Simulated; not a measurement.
Computed results, one entry a study.

**CaPd (Pm-3m): from the cell to its phonons**

The structure is cubic, space group Pm-3m (No. 221). The conventional cell has a = 3.468 Å, b = 3.468 Å, c = 3.468 Å, α = 90.00°, β = 90.00°, γ = 90.00°. Nearest to Ca lie 8 Pd at 3.00 Å. Pd has 8 Ca at 3.00 Å nearest. Farther neighbours are not listed.

```xyz
2
Lattice="3.4682 0.0000 0.0000 0.0000 3.4682 0.0000 0.0000 0.0000 3.4682" Properties=species:S:1:pos:R:3 pbc="T T T"
Ca    0.0000    0.0000    0.0000
Pd    1.7341    1.7341    1.7341
```

```yaml
method: DFT PBEsol, scalar-relativistic, plane waves, PAW; PAW set soft_1
program: unnamed code
settings_of_one_run: cutoff 420 eV, 12×12×12 k-mesh, 4×4×4 q-mesh, Methfessel-Paxton occupations, smearing width 0.2 eV, PAW set soft 1
cost: 4 runs, 4.7 min in all on 4 threads of Arm Neoverse V2, shared host (the runs of this entry)
notes: The program’s warnings: eigensolver not converged. With no gap, or one that is small against the smearing, the frequencies hang on the k mesh and the smearing, most of all near Kohn anomalies. The PAW files were made for PBE and serve the other functionals too. A phonon run warned that its eigensolver left some bands unconverged in a pass. These are harmonic frequencies at zero temperature: anharmonic shifts, linewidths and thermal expansion are left out.
space_group_after_relaxation_within_0p01_a: Pm-3m
volume_per_atom: 20.9 Å³
electronic_character: no gap on this mesh
highest_optical_mode_at_the_zone_centre_no_lo_to_term: 161 cm⁻¹
lowest_optical_zone_centre_mode: 161 cm⁻¹
lowest_mode_on_the_q_mesh_acoustic_modes_at_gamma_apart: 35.9 cm⁻¹
highest_frequency_on_the_path_or_at_a_solved_wavevector: 237 cm⁻¹
zero_point_energy_per_atom: 22.8 meV
heat_capacity_at_300_k: 24.1 J/(mol atoms K)
vibrational_entropy_at_300_k: 42.2 J/(mol atoms K)
debye_temperature_second_moment: 255 K
imaginary_modes_on_the_4x4x4_q_mesh: none
```

The structure is a minimum as far as tested: no mode is imaginary at the 10 irreducible wavevectors of the 4×4×4 mesh, and the softest away from the acoustic zeros lies at 36 cm⁻¹. The optical modes at Γ form one degenerate level at 161 cm⁻¹.

[Logs are printed without paths, hosts, clocks, repeated set-up lines and the standing remarks that a program may print on its own settings, such as how far it seeks lower states.]

[Hosts, paths, dates, database ids (printed as entryN), source tags and the programs' standing remarks are cut or masked in the printed files.]
